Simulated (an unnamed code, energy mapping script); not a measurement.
**Spin model of KTiS2 from collinear orders**

Wanted: the magnetic order of KTiS2, its couplings and an estimate of its ordering temperature, by PBE+U (3 eV).

Main program and level: unnamed code; PBE with U = 3 eV on Ti d, ortho-atomic projectors; plane waves, U on orthogonalised atomic orbitals unless named otherwise, collinear spin, no spin–orbit coupling.

This is a report of a sequence of runs, with most program output left out.

### Step 1. Set-up

Symmetry: R3m, No. 160, trigonal system. Conventional cell: a = 3.650 Å, b = 3.650 Å, c = 22.115 Å, α = 90.00°, β = 90.00°, γ = 120.00°. Nearest to K lie 6 S at 3.10 to 3.15 Å. Ti has 6 S at 2.51 to 2.52 Å nearest. S has 3 Ti at 2.51 Å and 3 K at 3.10 Å nearest. S has 3 Ti at 2.52 Å and 3 K at 3.15 Å nearest. Farther neighbours and most contacts between anions are not listed.

The cell comes from a database of computed structures, and need not be the one that the compound takes in experiment.

The U corrects the self-interaction that lets semilocal functionals spread d and f electrons too far. Its value here is typed, not computed.

### Step 2. Probe run

One run in the crystal's own cell, under PBE with U = 2.7 eV on Ti d, ortho-atomic projectors, shows which elements keep a moment. Transition or f elements with 0.3 μB or more enter the spin model; moments induced on other atoms do not.

Input file input.yaml:

```yaml
crystal:
  lattice:
    - [1.825032222, 1.053682845, 7.37177871]
    - [-1.825032222, 1.053682845, 7.37177871]
    - [0.0, -2.107365689, 7.37177871]
  atoms:
    - { symbol: K, position: [0.818331, 0.818331, 0.818331] }
    - { symbol: Ti, position: [0.986801, 0.986801, 0.986801], spin: 1.0 }
    - { symbol: S, position: [0.382188, 0.382188, 0.382188] }
    - { symbol: S, position: [0.590679, 0.590679, 0.590679] }
magnetization:
  spin_polarized: true
kpoints:
  mp_grid: { grid: [8, 8, 8] }
hamiltonian:
  xc: pbe
  hubbard:
    sites: [{ species: Ti, l: d, u_eff: 2.7 }]
    projectors: ortho-atomic
scf:
  occupations: { method: fermi_dirac, width: 0.05 }
output:
  eigenvalues: true
```

On the command line:

```
dft run input.yaml --threads 4 --pin off --max-ram 8192MiB --backend cpu --events-out ev --progress --plain --runs-dir out
```

It took 34 s on 4 threads of Arm Neoverse V2, shared host; peak memory 1.4 GiB; 2.2 min of CPU time.

Spin moment in the sphere by atom:

```tsv
atom	spin moment in the sphere (μB)
K1	0.004
Ti2	0.824
S3	-0.020
S4	-0.024
```

The run ends ferromagnetic; Ti carries the moments.

### Step 3. One set of occupation matrices for all orders

A corrected shell can settle in several orbital fillings. One parallel run, with an occupation width a fifth wider than the orders use, therefore is to supply the occupation matrices. All orders start from them.

Edit input.yaml of step 2 so:

```diff
@@ -17,6 +17,6 @@
   hubbard:
-    sites: [{ species: Ti, l: d, u_eff: 2.7 }]
+    sites: [{ species: Ti, l: d, u_eff: 3.0 }]
     projectors: ortho-atomic
 scf:
-  occupations: { method: fermi_dirac, width: 0.05 }
+  occupations: { method: fermi_dirac, width: 0.06 }
 output:
```

Run time: 34 s. Hardware: 4 threads; peak memory 1.4 GiB; 2.2 min of CPU time.

Numbers from this step:

| Property | Result |
| --- | --- |
| final state | ferromagnetic |
| electrons in the corrected shells | 2.534 e |
| largest moment | 0.83 μB |

### Step 4. Order 1: parallel, cell A of 8 atoms

The parallel order is the zero of energy for this cell and mesh.

Input file input.yaml:

```yaml
crystal:
  lattice:
    - [-3.650064444, 0.0, 0.0]
    - [0.0, 6.322097068, 0.0]
    - [1.825032222, -1.053682845, -7.37177871]
  atoms:
    - { symbol: K, position: [0.7725035, 0.5908345, 0.545007] }
    - { symbol: K, position: [0.2725035, 0.0908345, 0.545007] }
    - { symbol: Ti, position: [0.5197985, 0.5065995, 0.039597], spin: 1.0 }
    - { symbol: Ti, position: [0.0197985, 0.0065995, 0.039597], spin: 1.0 }
    - { symbol: S, position: [0.426718, 0.808906, 0.853436] }
    - { symbol: S, position: [0.926718, 0.308906, 0.853436] }
    - { symbol: S, position: [0.1139815, 0.7046605, 0.227963] }
    - { symbol: S, position: [0.6139815, 0.2046605, 0.227963] }
magnetization:
  spin_polarized: true
kpoints:
  mp_grid: { grid: [7, 4, 7] }
hamiltonian:
  xc: pbe
  hubbard:
    sites:
      - { species: Ti, l: d, u_eff: 3.0 }
      - { site: 2, l: d, u_eff: 3.0, starting_ns: [{ spin: up, occupation_matrix: ti2_major }, { spin: down, occupation_matrix: ti2_minor }] }
      - { site: 3, l: d, u_eff: 3.0, starting_ns: [{ spin: up, occupation_matrix: ti2_major }, { spin: down, occupation_matrix: ti2_minor }] }
    projectors: ortho-atomic
    occupation_matrices:
      ti2_major:
        matrix:
          - [0.962, 0.0, 0.0, 0.0, 0.0]
          - [0.0, 0.232, 0.0, 0.0, 0.099]
          - [0.0, 0.0, 0.232, 0.099, 0.0]
          - [0.0, 0.0, 0.099, 0.18, 0.0]
          - [0.0, 0.099, 0.0, 0.0, 0.18]
      ti2_minor:
        matrix:
          - [0.058, 0.0, 0.0, 0.0, 0.0]
          - [0.0, 0.193, 0.0, 0.0, 0.091]
          - [0.0, 0.0, 0.193, 0.091, 0.0]
          - [0.0, 0.0, 0.091, 0.152, 0.0]
          - [0.0, 0.091, 0.0, 0.0, 0.152]
scf:
  occupations: { method: fermi_dirac, width: 0.05 }
output:
  eigenvalues: true
  write_density: true
  write_potential: true
  elf: true
  volumetric_format: npy
```

The job ended after 51 s (4 threads; peak memory 0.97 GiB).

Spin moment in the sphere by atom:

```tsv
atom	spin moment in the sphere (μB)
K1	0.004
K2	0.004
Ti3	0.830
Ti4	0.830
S5	-0.021
S6	-0.021
S7	-0.025
S8	-0.025
```

The run ends ferromagnetic.

Spin density in the ab plane at fractional z = 0.040, with atoms of Ti within 0.2 Å of it.

Ten even steps from '_' (0.00 e/Å³) to '@' (0.78 e/Å³), each cell a mean:
```
**++--..______________..::==
----::..________________..::
......____________________..
____________________________
____________________________
____________________________
____________________________
____________________________
____________......__________
__________..------::..______
________..::++##++--..______
________..--**@@##--..______
________..::==**++--..______
__________..::----::..______
____________........________
____________________________
____________________________
____________________________
____________________________
____________________________
......____________________..
----::..________________..::
##++--..______________..::==
@@##==..______________..--**
```
Columns run along a (3.7 Å), rows up along b (6.3 Å). Atoms in or near the plane, at fractional coordinates: Ti at (0.52, 0.51), Ti at (0.02, 0.01).

ELF in the ab plane at fractional z = 0.040, with atoms of Ti within 0.2 Å of it. It is the smooth field of the valence electrons, not physical close to the nuclei.

Ten even steps from '0' (0.04) to '9' (0.67), each cell a mean:
```
46961123210498
99831244421269
65311355542125
11012456543100
22112355542112
44322344432223
55422112111235
65421011101245
55421256531135
44212799984123
22114974696112
22115940297101
32114974696112
44312699983123
55421256531135
65421001101245
55421122211235
44322234432234
21112355543111
11012456543101
65311355542125
99831234321279
36961122210597
02972112210695
```
Columns run along a (3.7 Å), rows up along b (6.3 Å). Atoms in or near the plane, at fractional coordinates: Ti at (0.52, 0.51), Ti at (0.02, 0.01).

### Step 5. Order 2: compensated +−, cell A of 8 atoms

This order reverses 4 of the 6 neighbours at 3.65 Å, 4 of the 6 neighbours at 6.32 Å and 0 of the 6 neighbours at 7.30 Å, counted for an average magnetic atom.

Edit input.yaml of step 4 so:

```diff
@@ -9,3 +9,3 @@
     - { symbol: Ti, position: [0.5197985, 0.5065995, 0.039597], spin: 1.0 }
-    - { symbol: Ti, position: [0.0197985, 0.0065995, 0.039597], spin: 1.0 }
+    - { symbol: Ti, position: [0.0197985, 0.0065995, 0.039597], spin: -1.0 }
     - { symbol: S, position: [0.426718, 0.808906, 0.853436] }
@@ -24,3 +24,3 @@
       - { site: 2, l: d, u_eff: 3.0, starting_ns: [{ spin: up, occupation_matrix: ti2_major }, { spin: down, occupation_matrix: ti2_minor }] }
-      - { site: 3, l: d, u_eff: 3.0, starting_ns: [{ spin: up, occupation_matrix: ti2_major }, { spin: down, occupation_matrix: ti2_minor }] }
+      - { site: 3, l: d, u_eff: 3.0, starting_ns: [{ spin: up, occupation_matrix: ti2_minor }, { spin: down, occupation_matrix: ti2_major }] }
     projectors: ortho-atomic
```

Elapsed: 58 s, on 4 threads; peak memory 0.99 GiB.

Spin moment in the sphere by atom:

```tsv
atom	spin moment in the sphere (μB)
K1	0.001
K2	-0.001
Ti3	0.809
Ti4	-0.809
S5	0.004
S6	-0.004
S7	-0.006
S8	0.006
```

The run ends antiferromagnetic, 4.07 meV a magnetic atom above the parallel order of its cell.

Spin density in the ab plane at fractional z = 0.040, with atoms of Ti within 0.2 Å of it.

Values in e/Å³, 24 rows by 14 columns, each cell a mean:
```
-0.49 -0.41 -0.29 -0.15 -0.06 -0.02 -0.01  0.00 -0.01 -0.02 -0.04 -0.13 -0.25 -0.36
-0.21 -0.19 -0.16 -0.09 -0.04 -0.02 -0.01  0.00  0.00 -0.01 -0.03 -0.07 -0.14 -0.18
-0.09 -0.09 -0.07 -0.04 -0.02 -0.01  0.00  0.00  0.00 -0.01 -0.02 -0.04 -0.06 -0.08
-0.03 -0.03 -0.03 -0.02 -0.01 -0.01  0.00  0.00  0.00  0.00 -0.01 -0.02 -0.02 -0.03
-0.01 -0.01 -0.01 -0.01  0.00  0.00  0.00  0.00  0.00  0.00  0.00 -0.01 -0.01 -0.01
-0.01 -0.01  0.00  0.00  0.00  0.00  0.01  0.01  0.01  0.00  0.00  0.00  0.00 -0.01
 0.00  0.00  0.00  0.00  0.01  0.01  0.01  0.02  0.02  0.01  0.01  0.01  0.00  0.00
 0.00  0.00  0.00  0.01  0.02  0.03  0.03  0.04  0.04  0.03  0.02  0.01  0.01  0.00
 0.00  0.00  0.01  0.02  0.04  0.06  0.08  0.08  0.08  0.06  0.04  0.02  0.01  0.00
 0.00  0.00  0.01  0.04  0.08  0.15  0.20  0.23  0.21  0.17  0.10  0.04  0.02  0.01
 0.00  0.01  0.02  0.05  0.13  0.26  0.40  0.53  0.44  0.29  0.17  0.06  0.02  0.01
 0.00  0.01  0.02  0.06  0.15  0.32  0.54  0.75  0.61  0.37  0.21  0.07  0.03  0.01
 0.00  0.01  0.02  0.05  0.12  0.25  0.38  0.48  0.41  0.28  0.16  0.06  0.02  0.01
 0.00  0.00  0.01  0.03  0.07  0.14  0.19  0.20  0.19  0.15  0.09  0.04  0.02  0.01
 0.00  0.00  0.01  0.02  0.04  0.06  0.08  0.09  0.09  0.07  0.05  0.02  0.01  0.00
 0.00  0.00  0.00  0.01  0.02  0.02  0.03  0.03  0.03  0.03  0.02  0.01  0.01  0.00
 0.00  0.00  0.00  0.00  0.01  0.01  0.01  0.01  0.01  0.01  0.01  0.00  0.00  0.00
-0.01 -0.01  0.00  0.00  0.00  0.00  0.01  0.01  0.01  0.00  0.00  0.00  0.00 -0.01
-0.02 -0.02 -0.01 -0.01 -0.01  0.00  0.00  0.00  0.00  0.00  0.00 -0.01 -0.01 -0.01
-0.04 -0.04 -0.03 -0.02 -0.01 -0.01  0.00  0.00  0.00  0.00 -0.01 -0.02 -0.03 -0.03
-0.08 -0.08 -0.07 -0.04 -0.02 -0.01  0.00  0.00  0.00 -0.01 -0.02 -0.04 -0.06 -0.08
-0.23 -0.21 -0.17 -0.10 -0.05 -0.02 -0.01  0.00  0.00 -0.01 -0.03 -0.08 -0.15 -0.20
-0.53 -0.45 -0.30 -0.16 -0.07 -0.03 -0.01  0.00 -0.01 -0.02 -0.05 -0.13 -0.26 -0.39
-0.76 -0.61 -0.38 -0.20 -0.08 -0.03 -0.01  0.00 -0.01 -0.02 -0.05 -0.16 -0.32 -0.52
```
Columns run along a (3.7 Å), rows up along b (6.3 Å). Atoms in or near the plane, at fractional coordinates: Ti at (0.52, 0.51), Ti at (0.02, 0.01).

ELF in the ab plane at fractional z = 0.040, with atoms of Ti within 0.2 Å of it. It is the smooth field of the valence electrons, not physical close to the nuclei.

Ten even steps from '0' (0.04) to '9' (0.66), each cell a mean:
```
46961122211598
99831244421279
65311355542124
00012456543100
22112455542112
44322344432223
55422111111235
65421011101245
55421256521135
43212799984123
22115974697112
21116940298211
22114974697112
44312699983123
55421256531135
66421000001245
55421122211245
44322234432234
11112355543211
11012456543101
65311355542124
99831234321279
36961122211597
02972112211695
```
Columns run along a (3.7 Å), rows up along b (6.3 Å). Atoms in or near the plane, at fractional coordinates: Ti at (0.52, 0.51), Ti at (0.02, 0.01).

### Step 6. Parallel start in cell B (12 atoms)

A new cell needs its own zero of energy.

Input file input.yaml:

```yaml
crystal:
  lattice:
    - [-3.650064444, 0.0, 0.0]
    - [-1.825032222, 1.053682845, 7.37177871]
    - [-1.825032222, 9.483145602, 0.0]
  atoms:
    - { symbol: K, position: [0.908892, 0.454993, 0.727223] }
    - { symbol: K, position: [0.242225333, 0.454993, 0.060556333] }
    - { symbol: K, position: [0.575558667, 0.454993, 0.393889667] }
    - { symbol: Ti, position: [0.684265333, 0.960403, 0.671066333], spin: 1.0 }
    - { symbol: Ti, position: [0.017598667, 0.960403, 0.004399667], spin: 1.0 }
    - { symbol: Ti, position: [0.350932, 0.960403, 0.337733], spin: 1.0 }
    - { symbol: S, position: [0.490416, 0.146564, 0.872604] }
    - { symbol: S, position: [0.823749333, 0.146564, 0.205937333] }
    - { symbol: S, position: [0.157082667, 0.146564, 0.539270667] }
    - { symbol: S, position: [0.212428, 0.772037, 0.803107] }
    - { symbol: S, position: [0.545761333, 0.772037, 0.136440333] }
    - { symbol: S, position: [0.879094667, 0.772037, 0.469773667] }
magnetization:
  spin_polarized: true
kpoints:
  mp_grid: { grid: [7, 7, 7] }
hamiltonian:
  xc: pbe
  hubbard:
    sites:
      - { species: Ti, l: d, u_eff: 3.0 }
      - { site: 3, l: d, u_eff: 3.0, starting_ns: [{ spin: up, occupation_matrix: ti2_major }, { spin: down, occupation_matrix: ti2_minor }] }
      - { site: 4, l: d, u_eff: 3.0, starting_ns: [{ spin: up, occupation_matrix: ti2_major }, { spin: down, occupation_matrix: ti2_minor }] }
      - { site: 5, l: d, u_eff: 3.0, starting_ns: [{ spin: up, occupation_matrix: ti2_major }, { spin: down, occupation_matrix: ti2_minor }] }
    projectors: ortho-atomic
    occupation_matrices:
      ti2_major:
        matrix:
          - [0.962, 0.0, 0.0, 0.0, 0.0]
          - [0.0, 0.232, 0.0, 0.0, 0.099]
          - [0.0, 0.0, 0.232, 0.099, 0.0]
          - [0.0, 0.0, 0.099, 0.18, 0.0]
          - [0.0, 0.099, 0.0, 0.0, 0.18]
      ti2_minor:
        matrix:
          - [0.058, 0.0, 0.0, 0.0, 0.0]
          - [0.0, 0.193, 0.0, 0.0, 0.091]
          - [0.0, 0.0, 0.193, 0.091, 0.0]
          - [0.0, 0.0, 0.091, 0.152, 0.0]
          - [0.0, 0.091, 0.0, 0.0, 0.152]
scf:
  occupations: { method: fermi_dirac, width: 0.05 }
output:
  eigenvalues: true
```

Wall time 2.1 min (4 threads); peak memory 2.6 GiB; 8.2 min of CPU time.

The run ends ferromagnetic. For each magnetic atom its energy differs from the parallel run of the first cell by 0.00 meV, an error that one common reference would have brought in.

### Step 7. Uncompensated ++− start in cell B (12 atoms)

This order reverses 2.67 of the 6 neighbours at 3.65 Å, 4 of the 6 neighbours at 6.32 Å and 2.67 of the 6 neighbours at 7.30 Å, counted for an average magnetic atom.

Edit input.yaml of step 6 so:

```diff
@@ -11,3 +11,3 @@
     - { symbol: Ti, position: [0.017598667, 0.960403, 0.004399667], spin: 1.0 }
-    - { symbol: Ti, position: [0.350932, 0.960403, 0.337733], spin: 1.0 }
+    - { symbol: Ti, position: [0.350932, 0.960403, 0.337733], spin: -1.0 }
     - { symbol: S, position: [0.490416, 0.146564, 0.872604] }
@@ -29,3 +29,3 @@
       - { site: 4, l: d, u_eff: 3.0, starting_ns: [{ spin: up, occupation_matrix: ti2_major }, { spin: down, occupation_matrix: ti2_minor }] }
-      - { site: 5, l: d, u_eff: 3.0, starting_ns: [{ spin: up, occupation_matrix: ti2_major }, { spin: down, occupation_matrix: ti2_minor }] }
+      - { site: 5, l: d, u_eff: 3.0, starting_ns: [{ spin: up, occupation_matrix: ti2_minor }, { spin: down, occupation_matrix: ti2_major }] }
     projectors: ortho-atomic
```

Run time: 4.2 min. Hardware: 4 threads; peak memory 2.7 GiB; 16 min of CPU time.

The run ends ferrimagnetic, 2.96 meV a magnetic atom above the parallel order of its cell.

### Step 8. Order 5: parallel, cell C of 12 atoms

The parallel order again, as the reference for this cell.

This run holds the same structure in another cell (a 3.650 → 6.322 Å, b 7.667 → 6.322 Å, c 9.657 → 7.667 Å, α 79.6 → 82.1°, β 79.1 → 74.0°, γ 76.2 → 60.0°).

Input file input.yaml:

```yaml
crystal:
  lattice:
    - [-5.475096666, -3.161048534, 0.0]
    - [-5.475096666, 3.161048534, 0.0]
    - [-1.825032222, -1.053682845, -7.37177871]
  atoms:
    - { symbol: K, position: [0.484997667, 0.666666667, 0.545007] }
    - { symbol: K, position: [0.151664333, 0.333333333, 0.545007] }
    - { symbol: K, position: [0.818331, 0.0, 0.545007] }
    - { symbol: Ti, position: [0.653467667, 0.666666667, 0.039597], spin: 1.0 }
    - { symbol: Ti, position: [0.320134333, 0.333333333, 0.039597], spin: 1.0 }
    - { symbol: Ti, position: [0.986801, 0.0, 0.039597], spin: 1.0 }
    - { symbol: S, position: [0.048854667, 0.666666667, 0.853436] }
    - { symbol: S, position: [0.715521333, 0.333333333, 0.853436] }
    - { symbol: S, position: [0.382188, 0.0, 0.853436] }
    - { symbol: S, position: [0.257345667, 0.666666667, 0.227963] }
    - { symbol: S, position: [0.924012333, 0.333333333, 0.227963] }
    - { symbol: S, position: [0.590679, 0.0, 0.227963] }
magnetization:
  spin_polarized: true
kpoints:
  mp_grid: { grid: [5, 5, 4] }
hamiltonian:
  xc: pbe
  hubbard:
    sites:
      - { species: Ti, l: d, u_eff: 3.0 }
      - { site: 3, l: d, u_eff: 3.0, starting_ns: [{ spin: up, occupation_matrix: ti2_major }, { spin: down, occupation_matrix: ti2_minor }] }
      - { site: 4, l: d, u_eff: 3.0, starting_ns: [{ spin: up, occupation_matrix: ti2_major }, { spin: down, occupation_matrix: ti2_minor }] }
      - { site: 5, l: d, u_eff: 3.0, starting_ns: [{ spin: up, occupation_matrix: ti2_major }, { spin: down, occupation_matrix: ti2_minor }] }
    projectors: ortho-atomic
    occupation_matrices:
      ti2_major:
        matrix:
          - [0.962, 0.0, 0.0, 0.0, 0.0]
          - [0.0, 0.232, 0.0, 0.0, 0.099]
          - [0.0, 0.0, 0.232, 0.099, 0.0]
          - [0.0, 0.0, 0.099, 0.18, 0.0]
          - [0.0, 0.099, 0.0, 0.0, 0.18]
      ti2_minor:
        matrix:
          - [0.058, 0.0, 0.0, 0.0, 0.0]
          - [0.0, 0.193, 0.0, 0.0, 0.091]
          - [0.0, 0.0, 0.193, 0.091, 0.0]
          - [0.0, 0.0, 0.091, 0.152, 0.0]
          - [0.0, 0.091, 0.0, 0.0, 0.152]
scf:
  occupations: { method: fermi_dirac, width: 0.05 }
output:
  eigenvalues: true
```

Wall time 56 s (4 threads); peak memory 1.3 GiB.

The run ends ferromagnetic. For each magnetic atom its energy differs from the parallel run of the first cell by -0.17 meV, an error that one common reference would have brought in.

### Step 9. Run 6 (uncompensated ++−; cell C, 12 atoms)

This order reverses 4 of the 6 neighbours at 3.65 Å, 0 of the 6 neighbours at 6.32 Å and 4 of the 6 neighbours at 7.30 Å, counted for an average magnetic atom.

Edit input.yaml of step 8 so:

```diff
@@ -11,3 +11,3 @@
     - { symbol: Ti, position: [0.320134333, 0.333333333, 0.039597], spin: 1.0 }
-    - { symbol: Ti, position: [0.986801, 0.0, 0.039597], spin: 1.0 }
+    - { symbol: Ti, position: [0.986801, 0.0, 0.039597], spin: -1.0 }
     - { symbol: S, position: [0.048854667, 0.666666667, 0.853436] }
@@ -29,3 +29,3 @@
       - { site: 4, l: d, u_eff: 3.0, starting_ns: [{ spin: up, occupation_matrix: ti2_major }, { spin: down, occupation_matrix: ti2_minor }] }
-      - { site: 5, l: d, u_eff: 3.0, starting_ns: [{ spin: up, occupation_matrix: ti2_major }, { spin: down, occupation_matrix: ti2_minor }] }
+      - { site: 5, l: d, u_eff: 3.0, starting_ns: [{ spin: up, occupation_matrix: ti2_minor }, { spin: down, occupation_matrix: ti2_major }] }
     projectors: ortho-atomic
```

Elapsed: 43 s, on 4 threads; peak memory 1.3 GiB; 2.8 min of CPU time.

The run ends ferrimagnetic, 3.99 meV a magnetic atom above the parallel order of its cell.

(Part 1 of 2 ends here.)

[Logs and program files are shortened in this print: banners, set-up blocks, solver, clock and traceback lines can be left out without a mark of their own.]

[Logs are printed without paths, hosts, clocks, repeated set-up lines and the standing remarks that a program may print on its own settings, such as how far it seeks lower states.]

[Hosts, paths, dates, database ids (printed as entryN), source tags and the programs' standing remarks are cut or masked in the printed files.]

[Where a cell is said to come from a database of computed structures, the database is the Materials Project.]
